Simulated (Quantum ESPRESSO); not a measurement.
# CrPdO2: parallel and opposed starts, part 2 of 2

Does CrPdO2 prefer parallel or opposed moments?

Quantum ESPRESSO 7.5; PBEsol with U = 3.5 eV on Cr d (ortho-atomic projectors); plane waves with GBRV 1.5 PBEsol potentials, no spin-orbit coupling.

So far, absolute magnetization (μB): step 2 (run 1, typed as ferro +) 3.20.

### Step 3. Run 2 (antiferro q=(0,1/2,1/2) +−)

The cell is doubled to 8 atoms to hold this order. The wavevector q is in fractions of the reciprocal vectors of the crystal's primitive cell, as the cells of these inputs are built from it; moments change sign between cells as cos(2π q·R).

pw.in reads:

```
&CONTROL
  calculation = 'scf'
  prefix = 'pwscf'
  outdir = './tmp'
  pseudo_dir = './pseudo'
  disk_io = 'nowf'
/
&SYSTEM
  ibrav = 0
  celldm(1) = 8
  nat = 8
  ntyp = 4
  ecutwfc = 40
  ecutrho = 280
  nbnd = 55
  occupations = 'smearing'
  smearing = 'fd'
  degauss = 0.00367493
  nspin = 2
  starting_magnetization(1) = 0.2143
  starting_magnetization(2) = -0.2143
  starting_magnetization(3) = 0
  starting_magnetization(4) = 0
/
&ELECTRONS
  conv_thr = 1.6d-08
  electron_maxstep = 150
  mixing_beta = 0.3
/
ATOMIC_SPECIES
Cr1    51.9961 cr_pbesol_v1.5.uspp.F.UPF
Cr2    51.9961 cr_pbesol_v1.5.uspp.F.UPF
Pd    106.4200 pd_pbesol_v1.4.uspp.F.UPF
O      15.9990 o_pbesol_v1.2.uspp.F.UPF
CELL_PARAMETERS alat
   0.3477229035402    0.2007579119502    1.4218766217815
  -0.6954458070804    0.4015158239003    2.8437532435629
  -0.3477229035402   -0.2007579119738    2.8437532435629
ATOMIC_POSITIONS crystal
Cr1     0.5000000000    0.0000000000    0.5000000000
Cr2     0.5000000000    0.5000000000    0.5000000000
Pd      0.0000000000    0.0000000000    0.0000000000
Pd      0.0000000000    0.5000000000    0.0000000000
O       0.8886740900    0.0000000000    0.8886740900
O       0.8886740900    0.5000000000    0.8886740900
O       0.1113259100    0.0000000000    0.1113259100
O       0.1113259100    0.5000000000    0.1113259100
K_POINTS automatic
8 4 8 0 0 0
HUBBARD {ortho-atomic}
U Cr1-3d 3.5000
U Cr2-3d 3.5000
```

On the command line:

```console
$ OMP_NUM_THREADS=1 mpirun -n 4 pw.x -nk 4 -in pw.in > pw.out
```

What it wrote:

```text
[banner, memory and clock lines left out]
Program PWSCF v.7.5 starts

     Message from routine setup:
     using ibrav=0 with symmetry is DISCOURAGED, use correct ibrav instead

     bravais-lattice index     =            0
     lattice parameter (alat)  =       8.0000  a.u.
     unit-cell volume          =     609.8445 (a.u.)^3
     number of atoms/cell      =            8
     number of atomic types    =            4
     number of electrons       =        84.00
     number of Kohn-Sham states=           55
     kinetic-energy cutoff     =      40.0000  Ry
     charge density cutoff     =     280.0000  Ry
     scf convergence threshold =      1.6E-08
     mixing beta               =       0.3000
     number of iterations used =            8  plain     mixing
     Exchange-correlation= SLA  PW   PSX  PSC
                           (   1   4  10   8   0   0   0)
     Hubbard projectors: ortho-atomic
     Hubbard parameters of DFT+U (Dudarev formulation) in eV:
     U(Cr1-3d) =  3.5000
     U(Cr2-3d) =  3.5000

     Internal variables: lda_plus_u =T, lda_plus_u_kind = 0

     Internal variables: orbital_resolved =F, hub_pot_fix =F, apply_U = F

     celldm(1)=   8.000000  celldm(2)=   0.000000  celldm(3)=   0.000000
     celldm(4)=   0.000000  celldm(5)=   0.000000  celldm(6)=   0.000000

     crystal axes: (cart. coord. in units of alat)
               a(1) = (   0.347723   0.200758   1.421877 )
               a(2) = (  -0.695446   0.401516   2.843753 )
               a(3) = (  -0.347723  -0.200758   2.843753 )

     reciprocal axes: (cart. coord. in units 2 pi/alat)
               b(1) = (  1.437927  0.830187  0.234432 )
               b(2) = ( -0.718963  1.245281  0.000000 )
               b(3) = (  0.000000 -1.660375  0.234432 )

     PseudoPot. # 1 for Cr read from file:
     cr_pbesol_v1.5.uspp.F.UPF
     Pseudo is Ultrasoft + core correction, Zval = 14.0

     PseudoPot. # 2 for Cr read from file:
     cr_pbesol_v1.5.uspp.F.UPF
     Pseudo is Ultrasoft + core correction, Zval = 14.0

     PseudoPot. # 3 for Pd read from file:
     pd_pbesol_v1.4.uspp.F.UPF
     Pseudo is Ultrasoft + core correction, Zval = 16.0

     PseudoPot. # 4 for O  read from file:
     o_pbesol_v1.2.uspp.F.UPF
     Pseudo is Ultrasoft + core correction, Zval =  6.0

     atomic species   valence    mass     pseudopotential
     Cr1              14.00    51.99610     Cr( 1.00)
     Cr2              14.00    51.99610     Cr( 1.00)
     Pd               16.00   106.42000     Pd( 1.00)
     O                 6.00    15.99900     O ( 1.00)

     Starting magnetic structure
     atomic species   magnetization
     Cr1             0.214
     Cr2            -0.214
     Pd              0.000
     O               0.000

      4 Sym. Ops., with inversion, found

   Cartesian axes

     site n.     atom                  positions (alat units)
         1        Cr1    tau(   1) = (   0.0000000  -0.0000000   2.1328149  )
         2        Cr2    tau(   2) = (  -0.3477229   0.2007579   3.5546916  )
         3        Pd     tau(   3) = (   0.0000000   0.0000000   0.0000000  )
         4        Pd     tau(   4) = (  -0.3477229   0.2007579   1.4218766  )
         5        O      tau(   5) = (   0.0000000  -0.0000000   3.7907547  )
         6        O      tau(   6) = (  -0.3477229   0.2007579   5.2126314  )
         7        O      tau(   7) = (   0.0000000  -0.0000000   0.4748751  )
         8        O      tau(   8) = (  -0.3477229   0.2007579   1.8967517  )

     number of k points=    86  Fermi-Dirac smearing, width (Ry)=  0.0037
                       cart. coord. in units 2pi/alat
        k(    1) = (   0.0000000   0.0000000   0.0000000), wk =   0.0039062
        k(    2) = (   0.0000000  -0.2075468   0.0293040), wk =   0.0156250
        k(    3) = (   0.0000000  -0.4150936   0.0586080), wk =   0.0156250
        k(    4) = (   0.0000000  -0.6226405   0.0879120), wk =   0.0156250
        k(    5) = (  -0.0000000   0.8301873  -0.1172160), wk =   0.0039062
        [... 81 further k-points ...]

     Dense  grid:    48243 G-vectors     FFT dimensions: (  64, 125, 125)

     Smooth grid:    20879 G-vectors     FFT dimensions: (  48,  96,  96)

     Check: negative core charge=   -0.000005
     Generating pointlists ...
     new r_m :   0.1921 (alat units)  1.5370 (a.u.) for type    1
     new r_m :   0.1921 (alat units)  1.5370 (a.u.) for type    2
     new r_m :   0.1959 (alat units)  1.5671 (a.u.) for type    3
     new r_m :   0.1921 (alat units)  1.5370 (a.u.) for type    4

     Initial potential from superposition of free atoms

     starting charge      81.0000, renormalised to      84.0000

     negative rho (up, down):  7.725E-02 7.742E-02

     STARTING HUBBARD OCCUPATIONS:

     =================== HUBBARD OCCUPATIONS ===================
     ------------------------ ATOM    1 ------------------------
     Tr[ns(  1)] (up, down, total) =   3.40000  0.00000  3.40000
     Atomic magnetic moment for atom   1 =   3.40000
     [... lines left out ...]
     ------------------------ ATOM    2 ------------------------
     Tr[ns(  2)] (up, down, total) =   0.00000  3.40000  3.40000
     Atomic magnetic moment for atom   2 =  -3.40000
     [... lines left out ...]
     Number of occupied Hubbard levels =    6.8000

     Atomic wfc used for Hubbard projectors are orthogonalized

     Starting wfcs are   60 randomized atomic wfcs

     Self-consistent Calculation

     iteration #  1     ecut=    40.00 Ry     beta= 0.30
     Davidson diagonalization with overlap
     ethr =  1.00E-02,  avg # of iterations =  5.0

     =================== HUBBARD OCCUPATIONS ===================
     ------------------------ ATOM    1 ------------------------
     Tr[ns(  1)] (up, down, total) =   4.90311  2.75255  7.65566
     Atomic magnetic moment for atom   1 =   2.15056
     [... lines left out ...]
     ------------------------ ATOM    2 ------------------------
     Tr[ns(  2)] (up, down, total) =   2.75314  4.90311  7.65625
     Atomic magnetic moment for atom   2 =  -2.14997
     [... lines left out ...]
     Number of occupied Hubbard levels =   15.3119

     negative rho (up, down):  7.438E-02 7.413E-02

     total energy              =    -849.36737671 Ry
     estimated scf accuracy    <      64.74665434 Ry

     total magnetization       =    -0.00 Bohr mag/cell
     absolute magnetization    =     4.82 Bohr mag/cell

     iteration #  2     ecut=    40.00 Ry     beta= 0.30
     Davidson diagonalization with overlap
     ethr =  1.00E-02,  avg # of iterations =  4.2

     negative rho (up, down):  7.721E-02 7.695E-02

     total energy              =    -871.90875703 Ry
     estimated scf accuracy    <     128.42709643 Ry

     total magnetization       =    -0.00 Bohr mag/cell
     absolute magnetization    =     0.46 Bohr mag/cell

     [... further iterations left out ...]

     iteration # 21     ecut=    40.00 Ry     beta= 0.30
     Davidson diagonalization with overlap
     ethr =  8.70E-11,  avg # of iterations =  2.0

     negative rho (up, down):  8.098E-02 8.155E-02

     total energy              =    -876.91041845 Ry
     estimated scf accuracy    <       0.00000003 Ry

     total magnetization       =    -0.00 Bohr mag/cell
     absolute magnetization    =     6.31 Bohr mag/cell

     iteration # 22     ecut=    40.00 Ry     beta= 0.30
     Davidson diagonalization with overlap
     ethr =  3.76E-11,  avg # of iterations =  1.1

     negative rho (up, down):  8.098E-02 8.155E-02

     Magnetic moment per site  (integrated on atomic sphere of radius R)
     atom   1 (R=0.192)  charge= 10.8768  magn=  2.4423
     atom   2 (R=0.192)  charge= 10.8763  magn= -2.4420
     atom   3 (R=0.196)  charge= 11.9767  magn= -0.0043
     atom   4 (R=0.196)  charge= 11.9778  magn=  0.0042
     atom   5 (R=0.192)  charge=  5.4764  magn=  0.0090
     atom   6 (R=0.192)  charge=  5.4770  magn= -0.0091
     atom   7 (R=0.192)  charge=  5.4764  magn=  0.0090
     atom   8 (R=0.192)  charge=  5.4770  magn= -0.0091

     End of self-consistent calculation

     =================== HUBBARD OCCUPATIONS ===================
     ------------------------ ATOM    1 ------------------------
     Tr[ns(  1)] (up, down, total) =   3.57975  0.58797  4.16772
     Atomic magnetic moment for atom   1 =   2.99178
     [... lines left out ...]
     ------------------------ ATOM    2 ------------------------
     Tr[ns(  2)] (up, down, total) =   0.58800  3.57974  4.16774
     Atomic magnetic moment for atom   2 =  -2.99173
     [... lines left out ...]
     Number of occupied Hubbard levels =    8.3355

     Number of k-points >= 100: set verbosity='high' to print the bands.

     the Fermi energy is    12.8908 ev

!    total energy              =    -876.91041847 Ry
     estimated scf accuracy    <          5.4E-09 Ry
     smearing contrib. (-TS)   =      -0.00194655 Ry
     internal energy E=F+TS    =    -876.90847193 Ry

     The total energy is F=E-TS. E is the sum of the following terms:
     one-electron contribution =    -318.99094436 Ry
     hartree contribution      =     211.17469389 Ry
     xc contribution           =    -135.71982804 Ry
     ewald contribution        =    -633.62375323 Ry
     Hubbard energy            =       0.25135982 Ry

     total magnetization       =    -0.00 Bohr mag/cell
     absolute magnetization    =     6.31 Bohr mag/cell

     convergence has been achieved in  22 iterations
```

Elapsed: 28 min, on 4 MPI ranks of Arm Neoverse V1, shared host; peak memory 1.9 GiB.

Spin moment in the atom's sphere by atom:

| atom | spin moment in the atom's sphere (μB) |
| --- | --- |
| Cr1 | 2.44 |
| Cr2 | -2.44 |
| Pd3 | 0.00 |
| Pd4 | 0.00 |
| O5 | 0.01 |
| O6 | -0.01 |
| O7 | 0.01 |
| O8 | -0.01 |

Numbers from this step:

| Property | Result |
| --- | --- |
| smearing term TS | 0.02648 eV |
| magnetization | 0 μB |
| absolute magnetization | 6.311 μB |
| final state | antiferromagnetic |

### Step 4. Start 3: antiferro q=(0,0,1/2) +−

This order needs a doubled cell of 8 atoms.

pw.in reads:

```
&CONTROL
  calculation = 'scf'
  prefix = 'pwscf'
  outdir = './tmp'
  pseudo_dir = './pseudo'
  disk_io = 'nowf'
/
&SYSTEM
  ibrav = 0
  celldm(1) = 8
  nat = 8
  ntyp = 4
  ecutwfc = 40
  ecutrho = 280
  nbnd = 55
  occupations = 'smearing'
  smearing = 'fd'
  degauss = 0.00367493
  nspin = 2
  starting_magnetization(1) = 0.2143
  starting_magnetization(2) = -0.2143
  starting_magnetization(3) = 0
  starting_magnetization(4) = 0
/
&ELECTRONS
  conv_thr = 1.6d-08
  electron_maxstep = 150
  mixing_beta = 0.3
/
ATOMIC_SPECIES
Cr1    51.9961 cr_pbesol_v1.5.uspp.F.UPF
Cr2    51.9961 cr_pbesol_v1.5.uspp.F.UPF
Pd    106.4200 pd_pbesol_v1.4.uspp.F.UPF
O      15.9990 o_pbesol_v1.2.uspp.F.UPF
CELL_PARAMETERS alat
   0.3477229035402    0.2007579119502    1.4218766217815
  -0.3477229035402    0.2007579119502    1.4218766217815
   0.0000000000000   -0.8030316478479    2.8437532435629
ATOMIC_POSITIONS crystal
Cr1     0.5000000000    0.5000000000    0.2500000000
Cr2     0.5000000000    0.5000000000    0.7500000000
Pd      0.0000000000    0.0000000000    0.0000000000
Pd      0.0000000000    0.0000000000    0.5000000000
O       0.8886740900    0.8886740900    0.4443370450
O       0.8886740900    0.8886740900    0.9443370450
O       0.1113259100    0.1113259100    0.0556629550
O       0.1113259100    0.1113259100    0.5556629550
K_POINTS automatic
8 8 4 0 0 0
HUBBARD {ortho-atomic}
U Cr1-3d 3.5000
U Cr2-3d 3.5000
```

What it wrote:

```text
     [... lines left out ...]
Program PWSCF v.7.5 starts
     [... lines left out ...]
     number of atoms/cell      =            8
     [... lines left out ...]
     number of electrons       =        84.00
     number of Kohn-Sham states=           55
     kinetic-energy cutoff     =      40.0000  Ry
     charge density cutoff     =     280.0000  Ry
     scf convergence threshold =      1.6E-08
     [... lines left out ...]
      4 Sym. Ops., with inversion, found ( 2 have fractional translation)
     [... lines left out ...]
     number of k points=    78  Fermi-Dirac smearing, width (Ry)=  0.0037
     [... lines left out ...]
     iteration # 22     ecut=    40.00 Ry     beta= 0.30
     [... lines left out ...]
     Magnetic moment per site  (integrated on atomic sphere of radius R)
     atom   1 (R=0.192)  charge= 10.8758  magn=  2.4389
     atom   2 (R=0.192)  charge= 10.8758  magn= -2.4389
     atom   3 (R=0.196)  charge= 11.9770  magn= -0.0001
     atom   4 (R=0.196)  charge= 11.9770  magn= -0.0001
     atom   5 (R=0.192)  charge=  5.4768  magn= -0.0128
     atom   6 (R=0.192)  charge=  5.4768  magn=  0.0128
     atom   7 (R=0.192)  charge=  5.4768  magn= -0.0128
     atom   8 (R=0.192)  charge=  5.4768  magn=  0.0128
     [... lines left out ...]
     Tr[ns(  1)] (up, down, total) =   3.57795  0.58987  4.16782
     [... lines left out ...]
     Tr[ns(  2)] (up, down, total) =   0.58984  3.57796  4.16780
     [... lines left out ...]
     the Fermi energy is    12.8939 ev
!    total energy              =    -876.91068458 Ry
     estimated scf accuracy    <          5.2E-09 Ry
     smearing contrib. (-TS)   =      -0.00194315 Ry
     [... lines left out ...]
     total magnetization       =    -0.00 Bohr mag/cell
     absolute magnetization    =     6.26 Bohr mag/cell
     convergence has been achieved in  22 iterations
```

Wall time 11 min (4 MPI ranks); peak memory 1.3 GiB.

Spin moment in the atom's sphere by atom:

| atom | spin moment in the atom's sphere (μB) |
| --- | --- |
| Cr1 | 2.44 |
| Cr2 | -2.44 |
| Pd3 | 0.00 |
| Pd4 | 0.00 |
| O5 | -0.01 |
| O6 | 0.01 |
| O7 | -0.01 |
| O8 | 0.01 |

Read from the output:

- smearing term TS: 0.02644 eV
- magnetization: 0 μB
- absolute magnetization: 6.258 μB
- final state: antiferromagnetic

### Step 5. Energies of the orders

An order is kept where moments of 0.15 μB or more survive with the typed signs; meshes match where a doubled cell samples the same k points as the first cell.

Orders:

| start | final state | typed order kept | energy over the lowest (meV a seeded atom) | largest site moment (μB) | net moment (μB a cell of the first run) | mesh matched | CPU time (s) |
| --- | --- | --- | --- | --- | --- | --- | --- |
| ferro + | ferromagnetic | yes | 3.984 | 2.471 | 2.908 | yes | 487.4 |
| antiferro q=(0,1/2,1/2) +- | antiferromagnetic | yes | 1.81 | 2.442 | 0 | yes | 6807 |
| antiferro q=(0,0,1/2) +- | antiferromagnetic | yes | 0 | 2.439 | 0 | yes | 2615 |

### Step 6. Couplings from the energies

E = −Σ J e·e over ordered pairs of unit vectors, so each pair counts twice. As many shells are taken as there are differences of energy, so the couplings are solved for and no residual tests the model; further shells are folded in, and shells whose pairs keep their relative signs in all orders cancel and are not probed. Couplings from the energies:

| pair | distance (Å) | neighbours an atom | J (meV) |
| --- | --- | --- | --- |
| Cr-Cr | 2.944 | 6 | -0.7242 |
| Cr-Cr | 6.255 | 6 | 0.4526 |

### Step 7. Occupations of the corrected shells in the lowest state

Occupations of the Hubbard shells:

| block | type | shell | spin | electrons | occupation numbers |
| --- | --- | --- | --- | --- | --- |
| 1 | Cr1 | 3d | up | 3.578 | 0.310 0.323 0.980 0.982 0.983 |
| 1 | Cr1 | 3d | down | 0.5899 | 0.049 0.061 0.062 0.206 0.213 |
| 2 | Cr2 | 3d | up | 0.5898 | 0.049 0.061 0.062 0.206 0.213 |
| 2 | Cr2 | 3d | down | 3.578 | 0.310 0.323 0.980 0.982 0.983 |

### Step 8. What came out

```yaml
lowest_state_found: antiferromagnetic (from antiferro q=(0,0,1/2) +-)
largest_site_moment: 2.44 μB
next_state_with_moments: antiferromagnetic, 1.81 meV a seeded atom higher
j_of_the_weightiest_shell: -0.724 meV
```

What this shows: The two lowest states lie so close that the mesh, the smearing, the functional or spin–orbit coupling could swap them. The largest moment changes by 1.3 % between the kept orders, as for well localised moments. Only these 3 starts were compared; other wavevectors, canted and longer-period orders were not. A computed site moment is spin alone and hangs on the region that is counted: the program's spheres do not touch and miss the tail of the moment. Measured moments hold any orbital part as well, and belong to the order of the sample, which need not be the order of this run. The smearing term is large for its width, so states at the Fermi level are partly filled: at this level the cell is a metal or has a gap of a few widths at most.

Calculation against experiment:

| quantity | measured | in the sphere | projected shell |
| --- | --- | --- | --- |
| moment (Cr) (μB) | 2.2 | 2.44 (+10.9 %) | 2.99 (+35.8 %) |

Measured values from arxiv:1403.2804 (2014).

**Verdict.** For the moment, of the levels listed nearest comes in the sphere (+10.9 %) and farthest projected shell (+35.8 %). No cell relaxation is part of this session.

[Logs and program files are shortened in this print: banners, set-up blocks, solver, clock and traceback lines can be left out without a mark of their own.]

[Logs are printed without paths, hosts, clocks, repeated set-up lines and the standing remarks that a program may print on its own settings, such as how far it seeks lower states.]

[Hosts, paths, dates, database ids (printed as entryN), source tags and the programs' standing remarks are cut or masked in the printed files.]

[Where a cell is said to come from a database of computed structures, the database is the Materials Project.]
